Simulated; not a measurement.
# Magnetic state of CeB2Rh3 from several starts

A self-consistent run ends on one state, which hangs on the start. Several orders of CeB2Rh3 are therefore started and their energies compared.

Program: an electronic-structure code. Level of theory: PBE with U = 6 eV on Ce f; plane-wave spin-polarised DFT, collinear, default PAW files, self-consistent single point. Results are calculated unless marked as measured.

This is a report of a sequence of runs, with most program output left out.

The database entry behind the starting cell differs from later determinations by our own check (a about 0.4 % long), so it need not match the best structure at ambient conditions.

In doubt: a part-filled 4f shell, where there is one, can sit in one of many states (steps 2, 4, 5, 6, 7), so energies may not be the lowest and differences between runs may mislead; couplings from runs with rigid moments are approximate, which bears on exchange couplings and what follows from them; derivatives with an open 4f shell can jump between states (in some of the runs), which bears on exchange couplings and what follows from them.

### 1. Starting point

The structure is hexagonal, space group P6/mmm (No. 191). Conventional cell: a = 5.499 Å, b = 5.499 Å, c = 3.085 Å, α = 90.00°, β = 90.00°, γ = 120.00°. Nearest to Ce lie 2 Ce at 3.08 Å and 12 Rh at 3.15 Å and 6 B at 3.17 Å. Nearest to B lie 6 Rh at 2.21 Å and 5 B at 3.08 to 3.17 Å and 3 Ce at 3.17 Å. Nearest to Rh lie 4 B at 2.21 Å and 6 Rh at 2.75 to 3.08 Å and 4 Ce at 3.15 Å. Farther neighbours are not listed.

### 2. Run 1 (ferro +)

The first start has every moment pointing the same way.

input.yaml

```yaml
crystal:
  lattice:
    - [5.499, 0.0, 0.0]
    - [-2.7495, 4.7622736954, 0.0]
    - [0.0, 0.0, 3.085]
  atoms:
    - { symbol: Ce, position: [0.0, 0.0, 0.0], spin: 1.0 }
    - { symbol: B, position: [0.3333333333, 0.6666666667, 0.0] }
    - { symbol: B, position: [0.6666666667, 0.3333333333, 0.0] }
    - { symbol: Rh, position: [0.5, 0.0, 0.5] }
    - { symbol: Rh, position: [0.5, 0.5, 0.5] }
    - { symbol: Rh, position: [0.0, 0.5, 0.5] }
magnetization:
  spin_polarized: true
kpoints:
  mp_grid: { grid: [8, 8, 12] }
hamiltonian:
  xc: pbe
  hubbard: { sites: [{ species: Ce, l: f, u_eff: 6.0 }] }
scf:
  occupations: { method: fermi_dirac, width: 0.05 }
checkpoint:
  write: ground.run
  compress: false
  write_wavefunctions: false
  write_every: 100000
```

Started as:

```bash
$ dft run input.yaml --threads 4 --pin off --max-ram 8192MiB --backend cpu --events-out ev --progress --plain --runs-dir out
```

It took 52 s on 4 threads of Arm Neoverse V1, shared host; peak memory 0.97 GiB.

Site moment by atom:

```csv
atom,site moment (μB)
Ce1,1.04
B2,0.00
B3,0.00
Rh4,-0.01
Rh5,-0.01
Rh6,-0.01
```

The run ends ferromagnetic, with moments up to 1.04 μB.

### 3. Start 2: antiferro q=(0,1/2,1/2) +−

Wavevectors q are in fractions of the reciprocal vectors of the first cell as typed.

Now an order with opposed moments, at the same cutoff and smearing.

The shells start from the occupation matrices of the lowest run so far, in the hope that the orders share one orbital state.

This order needs a doubled cell of 12 atoms.

input.yaml

```yaml
crystal:
  lattice:
    - [5.499, 0.0, 0.0]
    - [-5.499, 9.5245473908, 0.0]
    - [-2.7495, 4.7622736954, 3.085]
  atoms:
    - { symbol: Ce, position: [0.0, 0.0, 0.0], spin: 1.0 }
    - { symbol: Ce, position: [0.0, 0.5, 0.0], spin: -1.0 }
    - { symbol: B, position: [0.3333333333, 0.3333333334, 0.0] }
    - { symbol: B, position: [0.3333333333, 0.8333333333, 0.0] }
    - { symbol: B, position: [0.6666666667, 0.1666666666, 0.0] }
    - { symbol: B, position: [0.6666666667, 0.6666666666, 0.0] }
    - { symbol: Rh, position: [0.5, 0.75, 0.5] }
    - { symbol: Rh, position: [0.5, 0.25, 0.5] }
    - { symbol: Rh, position: [0.5, 0.0, 0.5] }
    - { symbol: Rh, position: [0.5, 0.5, 0.5] }
    - { symbol: Rh, position: [0.0, 0.0, 0.5] }
    - { symbol: Rh, position: [0.0, 0.5, 0.5] }
magnetization:
  spin_polarized: true
kpoints:
  mp_grid: { grid: [8, 8, 16] }
hamiltonian:
  xc: pbe
  hubbard:
    occupation_matrices:
      a0_more:
        matrix:
          - [0.6933, 0.0, 0.0, 0.0, 0.0, -0.4412, 0.0]
          - [0.0, 0.0077, 0.0, -0.0003, 0.0, 0.0, 0.0]
          - [0.0, 0.0, 0.0077, 0.0, 0.0003, 0.0, 0.0]
          - [0.0, -0.0003, 0.0, 0.012, 0.0, 0.0, 0.0]
          - [0.0, 0.0, 0.0003, 0.0, 0.012, 0.0, 0.0]
          - [-0.4412, 0.0, 0.0, 0.0, 0.0, 0.2973, 0.0]
          - [0.0, 0.0, 0.0, 0.0, 0.0, 0.0, 0.006]
      a0_less:
        matrix:
          - [0.0059, 0.0, 0.0, 0.0, 0.0, 0.0006, 0.0]
          - [0.0, 0.0068, 0.0, 0.0, 0.0, 0.0, 0.0]
          - [0.0, 0.0, 0.0068, 0.0, 0.0, 0.0, 0.0]
          - [0.0, 0.0, 0.0, 0.0104, 0.0, 0.0, 0.0]
          - [0.0, 0.0, 0.0, 0.0, 0.0104, 0.0, 0.0]
          - [0.0006, 0.0, 0.0, 0.0, 0.0, 0.0105, 0.0]
          - [0.0, 0.0, 0.0, 0.0, 0.0, 0.0, 0.0057]
    sites:
      - { site: 0, l: f, u_eff: 6.0, starting_ns: [{ spin: up, occupation_matrix: a0_more }, { spin: down, occupation_matrix: a0_less }] }
      - { site: 1, l: f, u_eff: 6.0, starting_ns: [{ spin: up, occupation_matrix: a0_less }, { spin: down, occupation_matrix: a0_more }] }
scf:
  occupations: { method: fermi_dirac, width: 0.05 }
  lower_state_search: "off"
checkpoint:
  write: ground.run
  compress: false
  write_wavefunctions: false
  write_every: 100000
```

The job ended after 5.6 min (4 threads; peak memory 6.1 GiB).

Residual by cycle:

cycle, log10 residual and a bar from the least value:
```
        1        2.0 ##############################
        2        1.1 ###########################
        4       -0.6 ####################
        5       -1.3 ##################
        6       -2.3 ##############
        7       -2.5 #############
        9       -4.1 #######
       10       -4.3 #######
       11       -4.2 #######
       12       -5.2 ###
       14       -6.1 
       15       -5.7 ##
```

The run was cut off at its time limit.

After 15 cycles the residual stands at 2.0e-6.

### 4. Start 3: antiferro q=(0,0,1/2) +−

The density is converged from the given moments; the state reached depends on that start.

The shells start from the occupation matrices of the lowest run so far, in the hope that the orders share one orbital state.

The cell is doubled to 12 atoms to hold this order.

input.yaml, the sections that differ from step 3:

```yaml
crystal:
  lattice:
    - [5.499, 0.0, 0.0]
    - [-2.7495, 4.7622736954, 0.0]
    - [0.0, 0.0, 6.17]
  atoms:
    - { symbol: Ce, position: [0.0, 0.0, 0.0], spin: 1.0 }
    - { symbol: Ce, position: [0.0, 0.0, 0.5], spin: -1.0 }
    - { symbol: B, position: [0.3333333333, 0.6666666667, 0.0] }
    - { symbol: B, position: [0.3333333333, 0.6666666667, 0.5] }
    - { symbol: B, position: [0.6666666667, 0.3333333333, 0.0] }
    - { symbol: B, position: [0.6666666667, 0.3333333333, 0.5] }
    - { symbol: Rh, position: [0.5, 0.0, 0.25] }
    - { symbol: Rh, position: [0.5, 0.0, 0.75] }
    - { symbol: Rh, position: [0.5, 0.5, 0.25] }
    - { symbol: Rh, position: [0.5, 0.5, 0.75] }
    - { symbol: Rh, position: [0.0, 0.5, 0.25] }
    - { symbol: Rh, position: [0.0, 0.5, 0.75] }
kpoints:
  mp_grid: { grid: [8, 8, 6] }
# magnetization, hamiltonian, scf, checkpoint: as in step 3
```

Wall time 73 s (4 threads); peak memory 1.6 GiB.

Site moment by atom:

```csv
atom,site moment (μB)
Ce1,0.965
Ce2,-0.965
B3,-0.001
B4,0.001
B5,-0.001
B6,0.001
Rh7,0.000
Rh8,0.000
Rh9,0.000
Rh10,0.000
Rh11,0.000
Rh12,0.000
```

The run ends antiferromagnetic, with moments up to 0.965 μB, 2.33 meV an atom above the first run in free energy.

### 5. Order 4, typed as antiferro q=(0,1/2,0) +−

A self-consistent run from these starting moments shows which magnetic state they lead to.

To compare like with like, the orbital state of the lowest run so far is carried over.

This order needs a doubled cell of 12 atoms.

This run holds the same structure in another cell (b 5.499 → 10.998 Å, c 6.170 → 3.085 Å).

input.yaml, the sections that differ from step 4:

```yaml
crystal:
  lattice:
    - [5.499, 0.0, 0.0]
    - [-5.499, 9.5245473908, 0.0]
    - [0.0, 0.0, 3.085]
  atoms:
    - { symbol: Ce, position: [0.0, 0.0, 0.0], spin: 1.0 }
    - { symbol: Ce, position: [0.0, 0.5, 0.0], spin: -1.0 }
    - { symbol: B, position: [0.3333333333, 0.3333333334, 0.0] }
    - { symbol: B, position: [0.3333333333, 0.8333333333, 0.0] }
    - { symbol: B, position: [0.6666666667, 0.1666666666, 0.0] }
    - { symbol: B, position: [0.6666666667, 0.6666666666, 0.0] }
    - { symbol: Rh, position: [0.5, 0.0, 0.5] }
    - { symbol: Rh, position: [0.5, 0.5, 0.5] }
    - { symbol: Rh, position: [0.5, 0.25, 0.5] }
    - { symbol: Rh, position: [0.5, 0.75, 0.5] }
    - { symbol: Rh, position: [0.0, 0.25, 0.5] }
    - { symbol: Rh, position: [0.0, 0.75, 0.5] }
kpoints:
  mp_grid: { grid: [8, 4, 12] }
# magnetization, hamiltonian, scf, checkpoint: as in step 4
```

The job ended after 3.2 min (4 threads; peak memory 3 GiB).

The run ends antiferromagnetic, with moments up to 1.03 μB.

### 6. Start 5: ferro +

An open shell under U can end in several orbital states, so this order is run again from the occupation matrices of the lowest run so far.

input.yaml

```yaml
crystal:
  lattice:
    - [5.499, 0.0, 0.0]
    - [-2.7495, 4.7622736954, 0.0]
    - [0.0, 0.0, 3.085]
  atoms:
    - { symbol: Ce, position: [0.0, 0.0, 0.0], spin: 1.0 }
    - { symbol: B, position: [0.3333333333, 0.6666666667, 0.0] }
    - { symbol: B, position: [0.6666666667, 0.3333333333, 0.0] }
    - { symbol: Rh, position: [0.5, 0.0, 0.5] }
    - { symbol: Rh, position: [0.5, 0.5, 0.5] }
    - { symbol: Rh, position: [0.0, 0.5, 0.5] }
magnetization:
  spin_polarized: true
kpoints:
  mp_grid: { grid: [8, 8, 12] }
hamiltonian:
  xc: pbe
  hubbard:
    occupation_matrices:
      a0_more:
        matrix:
          - [0.6935, -0.0003, 0.0, -0.0002, 0.0, -0.4412, 0.0]
          - [-0.0003, 0.0076, 0.0, -0.0003, 0.0, 0.0002, 0.0]
          - [0.0, 0.0, 0.0076, 0.0, 0.0003, 0.0, 0.0]
          - [-0.0002, -0.0003, 0.0, 0.0119, 0.0, 0.0002, 0.0]
          - [0.0, 0.0, 0.0003, 0.0, 0.0119, 0.0, 0.0]
          - [-0.4412, 0.0002, 0.0, 0.0002, 0.0, 0.2972, 0.0]
          - [0.0, 0.0, 0.0, 0.0, 0.0, 0.0, 0.006]
      a0_less:
        matrix:
          - [0.0058, 0.0, 0.0, 0.0, 0.0, 0.0005, 0.0]
          - [0.0, 0.0068, 0.0, 0.0, 0.0, 0.0, 0.0]
          - [0.0, 0.0, 0.0069, 0.0, 0.0, 0.0, 0.0]
          - [0.0, 0.0, 0.0, 0.0105, 0.0, 0.0, 0.0]
          - [0.0, 0.0, 0.0, 0.0, 0.0105, 0.0, 0.0]
          - [0.0005, 0.0, 0.0, 0.0, 0.0, 0.0104, 0.0]
          - [0.0, 0.0, 0.0, 0.0, 0.0, 0.0, 0.0057]
    sites:
      - { site: 0, l: f, u_eff: 6.0, starting_ns: [{ spin: up, occupation_matrix: a0_more }, { spin: down, occupation_matrix: a0_less }] }
scf:
  occupations: { method: fermi_dirac, width: 0.05 }
  lower_state_search: "off"
checkpoint:
  write: ground.run
  compress: false
  write_wavefunctions: false
  write_every: 100000
```

The job ended after 64 s (4 threads; peak memory 1.5 GiB).

The run ends ferromagnetic, with moments up to 1.04 μB.

It ends on the same state as the earlier run of this order.

### 7. Start 6: antiferro q=(0,0,1/2) +−

An open shell under U can end in several orbital states, so this order is run again from the occupation matrices of the lowest run so far.

Edit input.yaml of step 6 so:

```diff
@@ -4,10 +4,16 @@
     - [-2.7495, 4.7622736954, 0.0]
-    - [0.0, 0.0, 3.085]
+    - [0.0, 0.0, 6.17]
   atoms:
     - { symbol: Ce, position: [0.0, 0.0, 0.0], spin: 1.0 }
+    - { symbol: Ce, position: [0.0, 0.0, 0.5], spin: -1.0 }
     - { symbol: B, position: [0.3333333333, 0.6666666667, 0.0] }
+    - { symbol: B, position: [0.3333333333, 0.6666666667, 0.5] }
     - { symbol: B, position: [0.6666666667, 0.3333333333, 0.0] }
-    - { symbol: Rh, position: [0.5, 0.0, 0.5] }
-    - { symbol: Rh, position: [0.5, 0.5, 0.5] }
-    - { symbol: Rh, position: [0.0, 0.5, 0.5] }
+    - { symbol: B, position: [0.6666666667, 0.3333333333, 0.5] }
+    - { symbol: Rh, position: [0.5, 0.0, 0.25] }
+    - { symbol: Rh, position: [0.5, 0.0, 0.75] }
+    - { symbol: Rh, position: [0.5, 0.5, 0.25] }
+    - { symbol: Rh, position: [0.5, 0.5, 0.75] }
+    - { symbol: Rh, position: [0.0, 0.5, 0.25] }
+    - { symbol: Rh, position: [0.0, 0.5, 0.75] }
 magnetization:
@@ -15,3 +21,3 @@
 kpoints:
-  mp_grid: { grid: [8, 8, 12] }
+  mp_grid: { grid: [8, 8, 6] }
 hamiltonian:
@@ -40,2 +46,3 @@
       - { site: 0, l: f, u_eff: 6.0, starting_ns: [{ spin: up, occupation_matrix: a0_more }, { spin: down, occupation_matrix: a0_less }] }
+      - { site: 1, l: f, u_eff: 6.0, starting_ns: [{ spin: up, occupation_matrix: a0_less }, { spin: down, occupation_matrix: a0_more }] }
 scf:
```

Run time: 2.9 min. Hardware: 4 threads; peak memory 2.8 GiB; 12 min of CPU time.

The run ends antiferromagnetic, with moments up to 0.965 μB, 2.33 meV an atom above the first run in free energy.

It ends on the same state as the earlier run of this order.

### 8. Ranking

Lowest of the starts tried; no proof of the ground state. Ranking, by row:

```csv
typed order,final state,order kept,energy over the lowest (meV an atom),energy (meV a magnetic atom),largest moment (μB),net moment (μB a cell),atoms
"antiferro q=(0,1/2,0) +-",antiferromagnetic,yes,0,0,1.035,0,12
ferro +,ferromagnetic,yes,0.013,0.08,1.041,1.084,6
"antiferro q=(0,0,1/2) +-",antiferromagnetic,yes,2.339,14.03,0.965,0,12
```

### 9. Against a Heisenberg model

Couplings from a run on the lowest state (rigid moments), the nearest shells, then any above a tenth of the largest J:

```csv
pair,distance (Å),mean J (meV),range within the shell (meV)
Ce–Ce,3.08,6.91,0
Ce–Ce,5.50,0.0372,0.015
Ce–Ce,6.17,1.91,0
Ce–Ce,6.31,0.0473,0.058
Ce–Ce,8.26,0.0111,0.018
Ce–Ce,9.26,0.491,0
Ce–Ce,9.52,0.00733,0
Ce–Ce,10.01,0.00321,0
```

With E = −Σ J e·e over ordered pairs, summed pair by pair out to 11.35 Å, the orders cost (meV a magnetic atom):

```csv
typed order,self-consistent,from the couplings
"antiferro q=(0,1/2,0) +-",0.0,0.0
ferro +,0.1,-1.0
"antiferro q=(0,0,1/2) +-",14.0,29.6
```

### 10. Outcome

```json
{
  "lowest state found": "antiferromagnetic (typed antiferro q=(0,1/2,0) +−)",
  "largest site moment in that state": "1.03 μB",
  "net moment a cell in that state": "0 μB",
  "next state": "ferromagnetic, 0.0800 meV a magnetic atom higher"
}
```

Of the runs that finished, the antiferromagnetic state from the start «antiferro q=(0,1/2,0) +−» lies lowest, with moments up to 1.03 μB, 0.080 meV a magnetic atom below the next, a ferromagnetic state. The two lowest states lie so close that the mesh, the functional or spin–orbit coupling could swap them. A coupling run on the lowest state with moments reads a negative rotation (-2.1 meV a cell at q = (0.00, 0.00, 0.00) of its cell, a point of a coarse mesh), so another order, collinear or not, may lie lower; for orders in the ranking the self-consistent energies outweigh this reading. The couplings rank the orders otherwise than the self-consistent runs; why was not tested. Not in the ranking, since the run did not finish: «antiferro q=(0,1/2,1/2) +−». These are free energies at a smearing of 0.05 eV; extrapolated to zero width the step to the next state is 0.492 meV a magnetic atom.

To bear in mind: Only free energies at a smearing of 0.05 eV are compared; with states at the Fermi level the differences shift at zero width. Only 3 distinct collinear end states were compared; further patterns, canted and longer-period orders are not in the ranking. The cell is a database entry; whether it is the phase that this substance takes at low temperature was not checked, so the results belong to this structure alone. The program's own search for lower states was off in the run that this rests on. Compounds of Ce, Sm and Yb can be of mixed valence; a U then imposes a local moment that the real crystal need not have. Open f shells have many stationary orbital fillings and no spin–orbit coupling acts here, so the state need not be the lowest and spin-only moments miss the orbital part.

[Logs and program files are shortened in this print: banners, set-up blocks, solver, clock and traceback lines can be left out without a mark of their own.]

[Logs are printed without paths, hosts, clocks, repeated set-up lines and the standing remarks that a program may print on its own settings, such as how far it seeks lower states.]

[Hosts, paths, dates, database ids (printed as entryN), source tags and the programs' standing remarks are cut or masked in the printed files.]

[Where a cell is said to come from a database of computed structures, the database is the Materials Project.]
